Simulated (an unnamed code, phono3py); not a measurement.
# SrCl2 (Fm-3m): thermal conductivity with phono3py, part 2 of 6

Wanted: the sensitivity of κ of SrCl2 to the choices of the transport step.

Experimental results on record:
- thermal conductivity 2.3 W/m/K near room temperature (given in “Predicting the lattice thermal conductivity of solids by solving the Boltzmann transport equation: AFLOW - AAPL an automated, accurate and efficient framework”, 2017, arXiv:1611.05481)

phono3py 4.10.0; DFT RPBE, scalar-relativistic, plane waves, PAW; phono3py on the unnamed code's force constants.

So far, κ at 300 K (W/m/K): step 2 (relaxation-time solution) 0.958; step 4 (isotopes none) 0.962.

## 5. Another q-mesh, third order supercell 2×2×2, supercell 4×4×4

Only the q-mesh of the transport sums changes.

Input file phono3py.yaml:

```yaml
phono3py:
  version: "4.10.0"
  frequency_unit_conversion_factor: 15.633302
  symmetry_tolerance: 1.00000e-05

physical_unit:
  atomic_mass: "AMU"
  length: "angstrom"

space_group:
  type: "Fm-3m"
  number: 225
  Hall_symbol: "-F 4 2 3"

primitive_matrix:
- [  1.000000000000000,  0.000000000000000,  0.000000000000000 ]
- [  0.000000000000000,  1.000000000000000,  0.000000000000000 ]
- [  0.000000000000000,  0.000000000000000,  1.000000000000000 ]

supercell_matrix:
- [   2,   0,   0 ]
- [   0,   2,   0 ]
- [   0,   0,   2 ]

# [primitive_cell block left out]
unit_cell:
  lattice:
  - [     0.000000000000000,     3.590749245100000,     3.590749245100000 ] # a
  - [     3.590749245100000,     0.000000000000000,     3.590749245100000 ] # b
  - [     3.590749245100000,     3.590749245100000,     0.000000000000000 ] # c
  points:
  - symbol: Sr # 1
    coordinates: [  0.000000000000000,  0.000000000000000,  0.000000000000000 ]
    mass: 87.620000
    reduced_to: 1
  - symbol: Cl # 2
    coordinates: [  0.250000000000000,  0.250000000000000,  0.250000000000000 ]
    mass: 35.450000
    reduced_to: 2
  - symbol: Cl # 3
    coordinates: [  0.750000000000000,  0.750000000000000,  0.750000000000000 ]
    mass: 35.450000
    reduced_to: 3

# [supercell block left out]
phonon_supercell_matrix:
- [   4,   0,   0 ]
- [   0,   4,   0 ]
- [   0,   0,   4 ]

# [phonon_primitive_cell block left out]
# [phonon_supercell block left out]
nac:
  born_effective_charge:
  - # 1 (Sr)
    - [  2.511765244403419,  0.000000000000000,  0.000000000000000 ]
    - [  0.000000000000000,  2.511765244403419,  0.000000000000000 ]
    - [  0.000000000000000,  0.000000000000000,  2.511765244403419 ]
  - # 2 (Cl)
    - [ -1.255882622201709,  0.000000000000000,  0.000000000000000 ]
    - [  0.000000000000000, -1.255882622201710,  0.000000000000000 ]
    - [  0.000000000000000,  0.000000000000000, -1.255882622201710 ]
  - # 3 (Cl)
    - [ -1.255882622201709,  0.000000000000000,  0.000000000000000 ]
    - [  0.000000000000000, -1.255882622201710,  0.000000000000000 ]
    - [  0.000000000000000,  0.000000000000000, -1.255882622201710 ]
  dielectric_constant:
    - [  2.743242495933130,  0.000000000000000,  0.000000000000000 ]
    - [  0.000000000000000,  2.743242495933130,  0.000000000000000 ]
    - [  0.000000000000000,  0.000000000000000,  2.743242495933130 ]
  unit_conversion_factor: 14.399645
```

Command:

```sh
> phono3py phono3py.yaml --mesh 3 3 3 --br --isotope --ts 100 300 600
```

Output:

```text
[banner, memory and clock lines left out]
Rust backend (phonors) using rayon (4 threads).
Running in phono3py.load mode.
Spglib version 2.8.0
----------------------------- General settings -----------------------------
Run mode: conductivity-RTA
HDF5 data compression filter: gzip
Crystal structure was read from "phono3py.yaml".
Supercell (dim): [2 2 2]
Phonon supercell (dim-fc2): [4 4 4]
Primitive matrix:
  [1. 0. 0.]
  [0. 1. 0.]
  [0. 0. 1.]
Spacegroup: Fm-3m (225)
Use -v option to watch primitive cell, unit cell, and supercell structures.
NAC parameters were read from "phono3py.yaml".
fc3 was read from "fc3.hdf5".
fc2 was read from "fc2.hdf5".
----------------------------- Force constants ------------------------------
Max drift of fc3: -0.00000000 (xzx) -0.00000000 (xzx) -0.00000000 (xxz)
Max drift of fc2: -0.00000000 (zz) -0.00000000 (zz)
--------------------------- Calculation settings ---------------------------
Non-analytical term correction (NAC): True
NAC unit conversion factor:  14.39964
BZ integration: Tetrahedron-method
Temperature:  100.0  300.0  600.0
Cutoff frequency: 0.01
Mesh sampling: [ 3 3 3 ]
Generating grid system ... [ 3 3 3 ]
fc3-r2q-transformation over three atoms: True
--------------------------- Phonon calculations ----------------------------
  PRB 50, 13035(R) (1994), PRB 55, 10355 (1997)
  G-cutoff distance: 0.92, Number of G-points: 307, Lambda: 0.16
Running harmonic phonon calculations...
-------------------- Lattice thermal conductivity (RTA) --------------------
Running heat capacity calculations...
Running velocity calculations...
Running isotope scattering calculations with tetrahedron method...
======================= Grid point 0 (1/4) =======================
q-point: ( 0.00  0.00  0.00)
Boundary mean free path (millimeter): 1000.000
Mass variance parameters: 6.10e-05 5.83e-04 5.83e-04
Number of triplets: 4
Frequency     group velocity (x, y, z)     |gv|
  -0.000   (   0.000    0.000    0.000)    0.000
  -0.000   (   0.000    0.000    0.000)    0.000
  -0.000   (   0.000    0.000    0.000)    0.000
   3.209   (   0.000    0.000    0.000)    0.000
   3.209   (   0.000    0.000    0.000)    0.000
   3.209   (   0.000    0.000    0.000)    0.000
   4.769   (   0.000    0.000    0.000)    0.000
   4.769   (   0.000    0.000    0.000)    0.000
   4.769   (   0.000    0.000    0.000)    0.000
======================= Grid point 1 (2/4) =======================
q-point: ( 0.33  0.00  0.00)
Boundary mean free path (millimeter): 1000.000
Mass variance parameters: 6.10e-05 5.83e-04 5.83e-04
Number of triplets: 6
Frequency     group velocity (x, y, z)     |gv|
   1.586   (  -5.933    5.933    5.933)   10.277
   1.586   (  -5.933    5.933    5.933)   10.277
   2.573   ( -13.607   13.607   13.607)   23.568
   3.512   (  -5.157    5.157    5.157)    8.932
   3.512   (  -5.157    5.157    5.157)    8.932
   4.385   (   5.281   -5.281   -5.281)    9.146
   4.385   (   5.281   -5.281   -5.281)    9.146
[...]
======================= Grid point 4 (3/4) =======================
q-point: ( 0.33  0.33  0.00)
Boundary mean free path (millimeter): 1000.000
Mass variance parameters: 6.10e-05 5.83e-04 5.83e-04
Number of triplets: 6
Frequency     group velocity (x, y, z)     |gv|
[...]
======================= Grid point 5 (4/4) =======================
q-point: (-0.33  0.33  0.00)
Boundary mean free path (millimeter): 1000.000
Mass variance parameters: 6.10e-05 5.83e-04 5.83e-04
Number of triplets: 8
Frequency     group velocity (x, y, z)     |gv|
[...]
1.904   (   1.609   -1.609    0.000)    2.275
   2.848   (  -8.591    8.591   -0.000)   12.150
   2.983   (  -5.427    5.427   -0.000)    7.675
   3.122   ( -14.861   14.861   -0.000)   21.017
   3.409   (   2.749   -2.749    0.000)    3.888
   4.558   (   8.423   -8.423    0.000)   11.913
   4.909   (  -0.102    0.102   -0.000)    0.144
   5.512   (   4.072   -4.072    0.000)    5.759
=================== End of collection of collisions ===================
----------- Thermal conductivity (W/m-k) with tetrahedron method -----------
#  T(K)        xx         yy         zz         yz         xz         xy
  100.0       1.459      1.459      1.459     -0.000     -0.000      0.000
  300.0       0.518      0.518      0.518     -0.000     -0.000      0.000
  600.0       0.261      0.261      0.261     -0.000     -0.000      0.000

Thermal conductivity related properties were written into
"kappa-m333.hdf5".
Summary of calculation was written in "phono3py.yaml".
```

Wall time 1.1 s (4 threads of Arm Neoverse V1, shared host); peak memory 0.26 GiB.

This step gave:

```
κ at 300 K            : 0.5176 W/m/K
κ xx, yy, zz at 300 K : 0.5176, 0.5176, 0.5176 W/m/K
```

W/m/K. Kappa, by row:

```
T (K)      xx      yy      zz  yz  xz  xy
  100   1.459   1.459   1.459   0   0   0
  300  0.5176  0.5176  0.5176   0   0   0
  600  0.2608  0.2608  0.2608   0   0   0
```

This mesh is far too coarse for the transport sums: κ at 300 K comes out at 0.518 against 0.958 W/(m K) in the base run.

## 6. Another q-mesh, third order supercell 2×2×2, supercell 4×4×4 (run 2)

Only the q-mesh of the transport sums changes.

phono3py.yaml is that of step 5.

Command:

```sh
> phono3py phono3py.yaml --mesh 5 5 5 --br --isotope --ts 100 300 600
```

Output:

```text
[banner, memory and clock lines left out]
Rust backend (phonors) using rayon (4 threads).
Running in phono3py.load mode.
Spglib version 2.8.0
----------------------------- General settings -----------------------------
Run mode: conductivity-RTA
HDF5 data compression filter: gzip
Crystal structure was read from "phono3py.yaml".
Supercell (dim): [2 2 2]
Phonon supercell (dim-fc2): [4 4 4]
Primitive matrix:
  [1. 0. 0.]
  [0. 1. 0.]
  [0. 0. 1.]
Spacegroup: Fm-3m (225)
Use -v option to watch primitive cell, unit cell, and supercell structures.
[...]
5.137   (   0.000    3.096    3.472)    4.652
   5.542   (  -0.000   -5.402    2.439)    5.927
=================== End of collection of collisions ===================
----------- Thermal conductivity (W/m-k) with tetrahedron method -----------
#  T(K)        xx         yy         zz         yz         xz         xy
  100.0       2.184      2.184      2.184     -0.000     -0.000      0.000
  300.0       0.721      0.721      0.721     -0.000     -0.000      0.000
  600.0       0.361      0.361      0.361     -0.000     -0.000      0.000

Thermal conductivity related properties were written into
"kappa-m555.hdf5".
Summary of calculation was written in "phono3py.yaml".
```

Elapsed: 1.1 s, on 4 threads; peak memory 0.26 GiB; 1.2 s of CPU time.

This mesh is far too coarse for the transport sums: κ at 300 K comes out at 0.721 against 0.958 W/(m K) in the base run.

## 7. Another q-mesh, third order supercell 2×2×2, supercell 4×4×4 (run 3)

Only the q-mesh of the transport sums changes.

phono3py.yaml is that of step 6.

Command:

```sh
> phono3py phono3py.yaml --mesh 7 7 7 --br --isotope --ts 100 300 600
```

Output:

```text
[banner, memory and clock lines left out]
Rust backend (phonors) using rayon (4 threads).
Running in phono3py.load mode.
Spglib version 2.8.0
----------------------------- General settings -----------------------------
Run mode: conductivity-RTA
HDF5 data compression filter: gzip
Crystal structure was read from "phono3py.yaml".
Supercell (dim): [2 2 2]
Phonon supercell (dim-fc2): [4 4 4]
Primitive matrix:
  [1. 0. 0.]
  [0. 1. 0.]
  [0. 0. 1.]
Spacegroup: Fm-3m (225)
Use -v option to watch primitive cell, unit cell, and supercell structures.
[...]
5.149   (   5.302    4.895   -0.000)    7.216
   5.544   (   2.257   -3.517    0.000)    4.179
=================== End of collection of collisions ===================
----------- Thermal conductivity (W/m-k) with tetrahedron method -----------
#  T(K)        xx         yy         zz         yz         xz         xy
  100.0       2.558      2.558      2.558     -0.000     -0.000      0.000
  300.0       0.850      0.850      0.850     -0.000     -0.000      0.000
  600.0       0.426      0.426      0.426     -0.000     -0.000      0.000

Thermal conductivity related properties were written into
"kappa-m777.hdf5".
Summary of calculation was written in "phono3py.yaml".
```

Elapsed: 1.3 s, on 4 threads; peak memory 0.26 GiB.

κ at 300 K goes from 0.958 in the base run to 0.850 W/(m K).

## 8. Another q-mesh, third order supercell 2×2×2, supercell 4×4×4 (run 4)

Only the q-mesh of the transport sums changes.

phono3py.yaml is that of step 7.

Command:

```sh
> phono3py phono3py.yaml --mesh 11 11 11 --br --isotope --ts 100 300 600
```

Output:

```text
[banner, memory and clock lines left out]
Rust backend (phonors) using rayon (4 threads).
Running in phono3py.load mode.
Spglib version 2.8.0
----------------------------- General settings -----------------------------
Run mode: conductivity-RTA
HDF5 data compression filter: gzip
Crystal structure was read from "phono3py.yaml".
Supercell (dim): [2 2 2]
Phonon supercell (dim-fc2): [4 4 4]
Primitive matrix:
  [1. 0. 0.]
  [0. 1. 0.]
  [0. 0. 1.]
Spacegroup: Fm-3m (225)
Use -v option to watch primitive cell, unit cell, and supercell structures.
[...]
5.194   (   3.174    3.139   -0.000)    4.464
   5.547   (   1.554   -2.456    0.000)    2.907
=================== End of collection of collisions ===================
----------- Thermal conductivity (W/m-k) with tetrahedron method -----------
#  T(K)        xx         yy         zz         yz         xz         xy
  100.0       2.746      2.746      2.746     -0.000     -0.000      0.000
  300.0       0.905      0.905      0.905     -0.000     -0.000      0.000
  600.0       0.453      0.453      0.453     -0.000     -0.000      0.000

Thermal conductivity related properties were written into
"kappa-m111111.hdf5".
Summary of calculation was written in "phono3py.yaml".
```

Elapsed: 3 s, on 4 threads; peak memory 0.26 GiB; 8 s of CPU time.

κ at 300 K goes from 0.958 in the base run to 0.905 W/(m K).

## 9. Another q-mesh, third order supercell 2×2×2, supercell 4×4×4 (run 5)

Only the q-mesh of the transport sums changes.

phono3py.yaml is that of step 8.

Command:

```sh
> phono3py phono3py.yaml --mesh 13 13 13 --br --isotope --ts 100 300 600
```

Output:

```text
[banner, memory and clock lines left out]
Rust backend (phonors) using rayon (4 threads).
Running in phono3py.load mode.
Spglib version 2.8.0
----------------------------- General settings -----------------------------
Run mode: conductivity-RTA
HDF5 data compression filter: gzip
Crystal structure was read from "phono3py.yaml".
Supercell (dim): [2 2 2]
Phonon supercell (dim-fc2): [4 4 4]
Primitive matrix:
  [1. 0. 0.]
  [0. 1. 0.]
  [0. 0. 1.]
Spacegroup: Fm-3m (225)
Use -v option to watch primitive cell, unit cell, and supercell structures.
[...]
5.207   (   0.000    1.882    1.834)    2.627
   5.547   (   0.000   -2.056    1.429)    2.504
=================== End of collection of collisions ===================
----------- Thermal conductivity (W/m-k) with tetrahedron method -----------
#  T(K)        xx         yy         zz         yz         xz         xy
  100.0       2.827      2.827      2.827     -0.000     -0.000      0.000
  300.0       0.930      0.930      0.930     -0.000     -0.000      0.000
  600.0       0.465      0.465      0.465     -0.000     -0.000      0.000

Thermal conductivity related properties were written into
"kappa-m131313.hdf5".
Summary of calculation was written in "phono3py.yaml".
```

The job ended after 5.8 s (4 threads; peak memory 0.26 GiB; 18 s of CPU time).

κ at 300 K goes from 0.958 in the base run to 0.930 W/(m K).

## 10. Another q-mesh, third order supercell 2×2×2, supercell 4×4×4 (run 6)

Only the q-mesh of the transport sums changes.

phono3py.yaml is that of step 9.

Command:

```sh
> phono3py phono3py.yaml --mesh 17 17 17 --br --isotope --ts 100 300 600
```

Output:

```text
[banner, memory and clock lines left out]
Rust backend (phonors) using rayon (4 threads).
Running in phono3py.load mode.
Spglib version 2.8.0
----------------------------- General settings -----------------------------
Run mode: conductivity-RTA
HDF5 data compression filter: gzip
Crystal structure was read from "phono3py.yaml".
Supercell (dim): [2 2 2]
Phonon supercell (dim-fc2): [4 4 4]
Primitive matrix:
  [1. 0. 0.]
  [0. 1. 0.]
  [0. 0. 1.]
Spacegroup: Fm-3m (225)
Use -v option to watch primitive cell, unit cell, and supercell structures.
[...]
5.213   (   0.000    1.526    1.467)    2.117
   5.548   (   0.000   -1.587    1.114)    1.939
=================== End of collection of collisions ===================
----------- Thermal conductivity (W/m-k) with tetrahedron method -----------
#  T(K)        xx         yy         zz         yz         xz         xy
  100.0       2.928      2.928      2.928     -0.000     -0.000      0.000
  300.0       0.965      0.965      0.965     -0.000     -0.000      0.000
  600.0       0.483      0.483      0.483     -0.000     -0.000      0.000

Thermal conductivity related properties were written into
"kappa-m171717.hdf5".
Summary of calculation was written in "phono3py.yaml".
```

Elapsed: 21 s, on 4 threads; peak memory 0.26 GiB; 77 s of CPU time.

κ at 300 K goes from 0.958 in the base run to 0.965 W/(m K).

## 11. Another q-mesh, third order supercell 2×2×2, supercell 4×4×4 (run 7)

Only the q-mesh of the transport sums changes.

phono3py.yaml is that of step 10.

Command:

```sh
> phono3py phono3py.yaml --mesh 23 23 23 --br --isotope --ts 100 300 600
```

Output:

```text
[banner, memory and clock lines left out]
Rust backend (phonors) using rayon (4 threads).
Running in phono3py.load mode.
Spglib version 2.8.0
----------------------------- General settings -----------------------------
Run mode: conductivity-RTA
HDF5 data compression filter: gzip
Crystal structure was read from "phono3py.yaml".
Supercell (dim): [2 2 2]
Phonon supercell (dim-fc2): [4 4 4]
Primitive matrix:
  [1. 0. 0.]
  [0. 1. 0.]
  [0. 0. 1.]
Spacegroup: Fm-3m (225)
Use -v option to watch primitive cell, unit cell, and supercell structures.
[...]
5.217   (   1.387    1.439   -0.000)    1.998
   5.549   (   0.796   -1.215    0.000)    1.452
=================== End of collection of collisions ===================
----------- Thermal conductivity (W/m-k) with tetrahedron method -----------
#  T(K)        xx         yy         zz         yz         xz         xy
  100.0       3.042      3.042      3.042     -0.000     -0.000      0.000
  300.0       1.001      1.001      1.001     -0.000     -0.000      0.000
  600.0       0.501      0.501      0.501     -0.000     -0.000      0.000

Thermal conductivity related properties were written into
"kappa-m232323.hdf5".
Summary of calculation was written in "phono3py.yaml".
```

Run time: 1.8 min. Hardware: 4 threads; peak memory 0.26 GiB.

κ at 300 K goes from 0.958 in the base run to 1.00 W/(m K).

## 12. Another q-mesh, third order supercell 2×2×2, supercell 4×4×4 (run 8)

Only the q-mesh of the transport sums changes.

phono3py.yaml is that of step 11.

Command:

```sh
> phono3py phono3py.yaml --mesh 29 29 29 --br --isotope --ts 100 300 600
```

Output:

```text
[banner, memory and clock lines left out]
Rust backend (phonors) using rayon (4 threads).
Running in phono3py.load mode.
Spglib version 2.8.0
----------------------------- General settings -----------------------------
Run mode: conductivity-RTA
HDF5 data compression filter: gzip
Crystal structure was read from "phono3py.yaml".
Supercell (dim): [2 2 2]
Phonon supercell (dim-fc2): [4 4 4]
Primitive matrix:
  [1. 0. 0.]
  [0. 1. 0.]
  [0. 0. 1.]
Spacegroup: Fm-3m (225)
Use -v option to watch primitive cell, unit cell, and supercell structures.
[...]
5.219   (   0.000    0.963    0.914)    1.327
   5.549   (   0.000   -0.943    0.662)    1.152
=================== End of collection of collisions ===================
----------- Thermal conductivity (W/m-k) with tetrahedron method -----------
#  T(K)        xx         yy         zz         yz         xz         xy
  100.0       3.096      3.096      3.096     -0.000     -0.000      0.000
  300.0       1.018      1.018      1.018     -0.000     -0.000      0.000
  600.0       0.509      0.509      0.509     -0.000     -0.000      0.000

Thermal conductivity related properties were written into
"kappa-m292929.hdf5".
Summary of calculation was written in "phono3py.yaml".
```

It took 6.8 min on 4 threads; peak memory 0.26 GiB.

W/m/K. Kappa, by row:

```
T (K)      xx      yy      zz  yz  xz  xy
  100   3.096   3.096   3.096   0   0   0
  300   1.018   1.018   1.018   0   0   0
  600  0.5092  0.5092  0.5092   0   0   0
```

κ at 300 K goes from 0.958 in the base run to 1.02 W/(m K).

## 13. Mesh convergence

This step: DFT RPBE, scalar-relativistic, plane waves, PAW (phono3py 4.10.0).

Series, by row:

```
mesh points along each axis  kappa at 100 K (W/m/K)  kappa at 300 K (W/m/K)  kappa at 600 K (W/m/K)  seconds
                          3                   1.459                  0.5176                  0.2608     1.06
                          5                   2.184                  0.7211                   0.361     1.13
                          7                   2.558                  0.8501                  0.4257     1.31
                         11                   2.746                  0.9052                  0.4529     3.02
                         13                   2.827                  0.9301                  0.4654     5.84
                         17                   2.928                  0.9646                  0.4827     21.3
                         23                   3.042                   1.001                  0.5009    110.1
                         29                   3.096                   1.018                  0.5092    409.5
```

[end of part 2 of 6]

[Long decimals in the printed logs are rounded to 6 places.]

[Logs are printed without paths, hosts, clocks, repeated set-up lines and the standing remarks that a program may print on its own settings, such as how far it seeks lower states.]

[Hosts, paths, dates, database ids (printed as entryN), source tags and the programs' standing remarks are cut or masked in the printed files.]

[Where the starting crystal was built by hand or by swapping elements, it need not be the compound's stable phase.]

[A step with changed settings may run another functional than the one named; its input shows which.]

[Pressures of single members of a volume series are the stress at the run's cutoff; with an incomplete basis they can lie off −dE/dV of the same runs, and they are not shown converged.]
